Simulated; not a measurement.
# The substitutional impurity Tl_Zn in ZnS (F-43m) at charge +1, part 2 of 2

One charge state (+1) of a substitutional impurity in ZnS (F-43m), run in a cell of 54 host atoms with 1 Zn taken out and 1 Tl put in.

Plane-wave PAW DFT, r2SCAN; relaxation and single points of a defect supercell at fixed charge in a uniform background.

So far: Set-up; Relaxation, r2SCAN.

## 3. Single point

Level of this step: plane-wave PAW DFT, r2SCAN; single point of a charged defect supercell on the structure relaxed with r2SCAN; PAW set soft_1.

Defect states can disperse in a cell of this size, so the energy is taken again at a 2×2×2 shifted mesh, on the relaxed structure. This run also reports how far each state near the gap is spread, and the spin density at the nuclei.

The sampling is now a 2×2×2 shifted mesh.

The input, qp1_M2.point/input.yaml:

```yaml
crystal:
  checkpoint: "../qp1_M2.relax.run"
  host: checkpoint
total_charge: 1
basis:
  ecutwfc: 500
  xc_grid: 2
hamiltonian:
  xc: r2scan
  pseudopotentials: { kind: paw, paw: { folder: soft_1 } }
kpoints:
  mp_grid: { grid: [2, 2, 2], shift: [0.5, 0.5, 0.5] }
magnetization:
  spin_polarized: true
  initial_magnetization: 2
  spin_locking: { lock_magnetization: hard }
scf:
  occupations: { method: fermi_dirac, width: 0.01 }
  max_iter: 60
output:
  forces: true
  eigenvalues: true
  charged_corrections:
    epsilon: 6.09
    static_epsilon: 9.21
    defect_position: [0.666667, 0.333333, 0.666667]
  eigenstates: { localisation: true }
  populations: true
  efg: {}
checkpoint:
  read: "../qp1_M2.relax.run"
  write: "../qp1_M2.point.run"
  compress: false
  write_wavefunctions: false
  write_every: 100000
```

On the command line:

```console
> dft run input.yaml --threads 4 --pin off --max-ram 15073MiB --backend cpu --events-out ev --progress --plain --runs-dir out
```

Numbers of over 12 decimals in the logs are rounded to 6 here.

Output:

```text
[...]
crystal.checkpoint: the structure is that of <dir>, a `relax` run, at its step 8: its result, under r2scan at a charge of 1 e; 54 atoms read, 0 with a starting moment; crystal.structure_sha256 for this input is
Tl: output.efg is read without spin–orbit coupling, which moves field gradients at and beside such atoms by some per cent and up to a factor of two; PAW files take it under magnetization.noncollinear and magnetization.spin_orbit
[...]
Crystal: 54 atoms, lattice volume = 1057.178 Å³
Basis set: ecut = 500 eV, 26813 PW (Γ), exchange–correlation on 180×180×180 points (8 copies of the dense FFT grid, shifted against one another)
Bands: 298, of which v1, the nominal top of the filled ones, is band 243 counted from 1 (242 counted from 0)
Symmetry: 1 space group operations
[...]
k-points: 4 of 8 (time reversal used)
[...]
Stability of the state it starts from, as read at its close in the collinear treatment: not read, because the mixer in use, unlike msr1, does not test its closes by its own steps (another_mixer); its run was given moments
Starting moments: Σ|m| = 2 μB on 54 of 54 sites; this step starts from the density that it was given
[...]
SCF iter   1: F=—  HF=-122440.812850 eV  |F-HF|=—  |Δ(HF+E_count)|=         —  Δρ=1.61e-3 (↑1.00e-3 ↓1.61e-3)  dr2=7.12e-2  dr2_τ=7.02e-4  dr2_m=3.93e-3  M=2.000 μB ∫|m|=2.226 μB  β_m=1.20  ethr=1.42e-5  ⟨swp⟩=9.5  Hψ=19198  notcnv=0  defer=71
[...]
spin=Collinear: Kerker preconditioning applied to the charge; magnetization (m = ρ↑ − ρ↓) channel mixes plain (no charge-response kernel on spin).
SCF iter   2: F=—  HF=-122440.815535 eV  |F-HF|=—  |Δ(HF+E_count)|=   2.69e-3  Δρ=1.00e-3 (↑8.54e-4 ↓1.00e-3)  dr2=4.47e-2  dr2_τ=5.44e-5  dr2_m=2.08e-4  M=2.000 μB ∫|m|=2.225 μB  β_m=1.20  ethr=1.42e-5  ⟨swp⟩=2.6  Hψ=4636  notcnv=0  defer=399  κ⁻¹=1.0e0(r=1)
[...]
SCF iter  13: F=-122440.807725 eV  HF=-122440.807725 eV  |F-HF|=3.81e-9  |Δ(HF+E_count)|=   2.74e-9  Δρ=4.89e-7 (↑4.61e-7 ↓4.89e-7)  dr2=6.55e-9  dr2_τ=9.76e-11  dr2_m=3.22e-10  M=2.000 μB ∫|m|=2.225 μB  ethr=9.37e-12  ⟨swp⟩=3.2  Hψ=6222  notcnv=0
SCF 1 converged in 13 iterations: F = -122440.807725 eV  dr2 = 6.55e-9
[...]
this state was not tested for a lower state beside it, because the mixer in use, unlike msr1, does not test its closes by its own steps (another_mixer; see scf.mixing.algorithm and scf.lower_state_search)
SCF converged after 13 iterations
Magnetization: 2.0000 μB (244.0000 up, 242.0000 down)
Absolute magnetization: 2.2128 μB (∫|ρ↑−ρ↓|, with the PAW one-centre terms)
[...]
Per-site moments (μB) at R_I (Å): [(0.00310598, 0.959843), (0.045130, 0.954005), (0.00297042, 0.958742), [... 51 left out ...]
Free energy (F): -122440.807725 eV
[...]
Internal energy: -122440.803257 eV  (E = F + TS)
E sigma→0 (E₀):  -122440.805491 eV
Entropy (-TS):   -0.004468 eV (-0.083 meV/atom)
Fermi energy:    6.538874 (↑ 8.242095, ↓ 5.572084) eV
[...]
--- Forces (eV/Å), atoms counted from 1 ---
  atom   1  Zn     0.01398087     0.02573811     0.01683215
  atom   2  S     -0.01493919    -0.02784576    -0.02195912
  [... 19 atoms left out ...]
  atom  22  S      0.00201502    -0.01703855    -0.00112492
  [... 1 atom left out ...]
  atom  24  S      0.01923827    -0.01007113    -0.03165498
  atom  25  Zn     0.00458144     0.02536058     0.01121866
  [... 2 atoms left out ...]
  atom  28  S      0.08515722    -0.11957901     0.08013537
  [... 6 atoms left out ...]
  atom  35  Zn    -0.01121619     0.06964150    -0.02164958
  [... 4 atoms left out ...]
  atom  40  S     -0.02056432    -0.01744000     0.00637754
  [... 2 atoms left out ...]
  atom  43  Zn    -0.00333788     0.04429282     0.00837125
  [... 3 atoms left out ...]
  atom  47  Tl    -0.03896862     0.08173357    -0.02356173
  [... 3 atoms left out ...]
  atom  51  Zn    -0.02921169     0.07522981    -0.00540536
  [... 1 atom left out ...]
  atom  53  Zn     0.00490165     0.04079190     0.01160886
  [... 1 atom left out ...]
  max |Σ_I F_I| component: 1.11e-3 eV/Å
--- PAW observables at the nuclei: V_zz in 10²¹ V/m², potentials from the cell's mean, atoms counted from 1 ---
  [... 42 lines on atoms farther from the defect left out ...]
  atom  22  S  V_zz =    -1.936080   η = 0.0614   by run symmetry: allowed
            electrostatic potential = -1633.126849 V   contact ρ = 19867.580483 e/Å³   contact ρ_s (e/Å³): all electrons +1.456105, valence +1.386994
  [... 2 lines on atoms farther from the defect left out ...]
  atom  24  S  V_zz =    -0.849245   η = 0.7591   by run symmetry: allowed
[...]
atom  25  Zn V_zz =    +1.183850   η = 0.9275   by run symmetry: allowed
[...]
atom  28  S  V_zz =    -0.790450   η = 0.5986   by run symmetry: allowed
[...]
atom  35  Zn V_zz =    -1.096530   η = 0.4379   by run symmetry: allowed
[...]
atom  40  S  V_zz =    -0.841612   η = 0.7325   by run symmetry: allowed
[...]
atom  43  Zn V_zz =    -1.158410   η = 0.0465   by run symmetry: allowed
[...]
atom  47  Tl V_zz =    -4.967590   η = 0.2837   by run symmetry: allowed
[...]
atom  51  Zn V_zz =    -1.113336   η = 0.3366   by run symmetry: allowed
[...]
atom  53  Zn V_zz =    -0.965312   η = 0.5203   by run symmetry: allowed
[...]
--- Charged-cell corrections in eV (Makov–Payne, q = +1.000 e, ε = 6.090 of the electrons, 9.210 with the ions) ---
[...]
E_corr1          = +0.335193  (monopole, q²α_M/2εL)
  F Makov-Payne    = n/a  (the rows are of the electrons' constant alone; dft place-levels tells what screens the charge)
[...]
--- Band table (eV; the first three rows and the last of 8) ---
[...]
[... further k-points left out ...]
--- Löwdin populations: 54 sites ---
  site symbol       q [e]    m [muB]
     0     Zn     10.6698     0.0005
     1      S      7.0889     0.0657
  [... 19 atoms left out ...]
    21      S      6.8580     0.2208
  [... 1 atom left out ...]
    23      S      6.8619     0.2217
    24     Zn     10.6599     0.0014
  [... 2 atoms left out ...]
    27      S      6.8605     0.1994
  [... 6 atoms left out ...]
    34     Zn     10.6606     0.0014
  [... 4 atoms left out ...]
    39      S      6.8620     0.2252
  [... 2 atoms left out ...]
    42     Zn     10.6602     0.0011
  [... 3 atoms left out ...]
    46     Tl     12.9654     0.3265
  [... 3 atoms left out ...]
    50     Zn     10.6606     0.0014
  [... 1 atom left out ...]
    52     Zn     10.6610     0.0011
  [... 1 atom left out ...]
  spilling = 0.010152 (of n_electrons = 486.000000)
```

The job ended after 8.5 min (4 threads of Arm Neoverse V1, shared host; peak memory 8.1 GiB; 32 min of CPU time).

Under r2SCAN at a 2×2×2 shifted mesh the largest force component on this structure is 0.12 eV/Å, so it isn't at rest in these settings.

States next to the filling edge at the first k-point, on the run's own zero (eigenstates.tsv). The participation number counts the atoms that a state is spread over, of 54; bands count from 0.

| spin | band | energy (eV) | occupation | participation | largest share on | share |
| --- | --- | --- | --- | --- | --- | --- |
| down | 235 | 5.107 | 1.00 | 31.8 | S32 | 0.06 |
| down | 236 | 5.131 | 1.00 | 31.1 | S28 | 0.09 |
| down | 237 | 5.148 | 1.00 | 31.1 | S40 | 0.07 |
| down | 238 | 5.213 | 1.00 | 38.9 | S22 | 0.07 |
| down | 239 | 5.318 | 1.00 | 37.2 | S28 | 0.07 |
| down | 240 | 5.338 | 1.00 | 35.8 | S40 | 0.06 |
| down | 241 | 5.730 | 0.00 | 38.2 | S28 | 0.06 |
| down | 242 | 5.747 | 0.00 | 36.4 | S40 | 0.06 |
| down | 243 | 7.853 | 0.00 | 6.6 | Tl47 | 0.28 |
| down | 244 | 9.005 | 0.00 | 50.6 | Zn1 | 0.03 |
| down | 245 | 9.666 | 0.00 | 44.5 | Zn41 | 0.03 |
| up | 238 | 5.153 | 1.00 | 46.3 | S14 | 0.03 |
| up | 239 | 5.233 | 1.00 | 41.6 | S32 | 0.04 |
| up | 240 | 5.244 | 1.00 | 41.1 | S2 | 0.05 |
| up | 241 | 5.644 | 1.00 | 41.6 | S32 | 0.03 |
| up | 242 | 5.651 | 1.00 | 41.4 | S2 | 0.04 |
| up | 243 | 7.294 | 1.00 | 6.3 | Tl47 | 0.28 |
| up | 244 | 8.973 | 0.00 | 50.8 | Zn1 | 0.03 |
| up | 245 | 9.653 | 0.00 | 44.5 | Zn41 | 0.03 |
| up | 246 | 9.810 | 0.00 | 37.3 | Zn21 | 0.08 |
| up | 247 | 9.907 | 0.00 | 45.2 | Tl47 | 0.05 |
| up | 248 | 9.921 | 0.00 | 50.3 | Tl47 | 0.03 |

Löwdin populations of the atoms near the centre, and their excess over far atoms of the same element, which can also hold differences between inequivalent host sites (the log counts sites from 0):

```
atom  distance from the centre (Å)  electrons  excess
Tl47                          0.05     12.965       -
 S28                          2.59      6.860  -0.242
 S24                          2.65      6.862  -0.241
 S22                          2.67      6.858  -0.244
 S40                          2.67      6.862  -0.240
Zn53                          3.85     10.661  -0.009
Zn35                          3.85     10.661  -0.009
Zn51                          3.86     10.661  -0.009
```

The largest moments in the atoms' spheres: Tl47 0.18, S40 0.16, S24 0.16, S22 0.16, S28 0.14, S2 0.05 μB.

Contact couplings A = (2/3) μ0 ge μB gN μN ρs / (2S h), for each element's most abundant magnetic isotope:

| atom | isotope | distance from the centre (Å) | contact spin density (e/Å³) | A (MHz) |
| --- | --- | --- | --- | --- |
| Tl47 | 205Tl | 0.05 | 202 | 39299.9 |
| S40 | 33S | 2.67 | 1.52 | 38.6 |
| S24 | 33S | 2.65 | 1.51 | 38.4 |
| S28 | 33S | 2.59 | 1.46 | 37.2 |
| S22 | 33S | 2.67 | 1.46 | 37.1 |
| S2 | 33S | 5.87 | 0.228 | 5.8 |
| S4 | 33S | 5.86 | 0.198 | 5.0 |
| S16 | 33S | 5.86 | 0.197 | 5.0 |
| S20 | 33S | 5.87 | 0.194 | 4.9 |
| S32 | 33S | 5.87 | 0.193 | 4.9 |

From the caveats of place-levels on the r2SCAN run of this state at a 2×2×2 shifted mesh, each cut to its opening words:

- charge +1 (2 μB): it parts from the run at its places by a charge that spreads by about 3.1 Å along one vector (1.6 Å or more is wide), by its potential at epsilon 6.09, taken [...]
- charge +1 (2 μB): its alignment with the host at atomic sites is doubtful: the mean over the far sites moves by +0.0625 eV from their farther parts to their nearer, more than [...]
- charge +1 (2 μB): its moments are held at its close (magnetization.spin_locking), by a field of 0.966 eV a Bohr magneton, and its energy and levels are of the state that this [...]
- charge +1 (2 μB): flagged: stability check not made

## 4. Outcome

- charge: +1
- total moment: 2.00 μB, locked in the input
- energy over the lowest state of this charge, uncorrected: 2.09 eV
- energy gained in the first finished relaxation of this state as set up: 2.32 eV, from the randomly displaced start
- largest displacement from the ideal sites: 0.34 Å
- neighbours of Tl47: S 2.63, S 2.64, S 2.66, S 2.66, Zn 3.82, Zn 3.84, Zn 3.84, Zn 3.85, Zn 3.85, Zn 3.87, Zn 3.87, Zn 3.89, Zn 3.89, Zn 3.89 Å
- correction by place-levels, image charge and alignment (r2SCAN): 0.27 eV
- move of Tl47 off its site: 0.05 Å
- states at the filling edge: filled in part
- largest moment in an atom's sphere: 0.18 μB on Tl47

In words: At charge +1 the cell relaxes by 2.32 eV from its start (a figure that depends in part on that start) in its first finished relaxation; after the last one (r2SCAN) atoms stand up to 0.34 Å from the ideal sites. place-levels (r2SCAN) holds charge +1 at 0 μB (lowest) and 2 μB (1.99 eV over the lowest), and puts (+1/0) at 1.78 eV above the valence top, with a gap of 2.70 eV. Another run of this charge, with another spin or start, lies 2.09 eV lower under r2SCAN at a 2×2×2 shifted mesh, so this is not the ground state. The energy fell by 2.323 eV from the randomly displaced start; against the sites as typed, S22 ends farthest off, by 0.34 Å, once the mean shift is taken out. Under r2SCAN at a 2×2×2 shifted mesh, some levels at the filling edge are filled in part, under a smearing of 0.01 eV. Limits: r2SCAN makes the gap too small and tends to spread out bound carriers; spin–orbit coupling, which can matter with heavy atoms, is left out; force components of up to 0.12 eV/Å remain in a run at the final settings.

[Logs are printed without paths, hosts, clocks, repeated set-up lines and the standing remarks that a program may print on its own settings, such as how far it seeks lower states.]

[Hosts, paths, dates, database ids (printed as entryN), source tags and the programs' standing remarks are cut or masked in the printed files.]

[A defect's name tells the site on which it was built; relaxed atoms can leave that site.]

[For some hosts the program warned that the k-mesh of the response run may be too coarse for force constants and the static dielectric constant; such warnings are not shown here.]
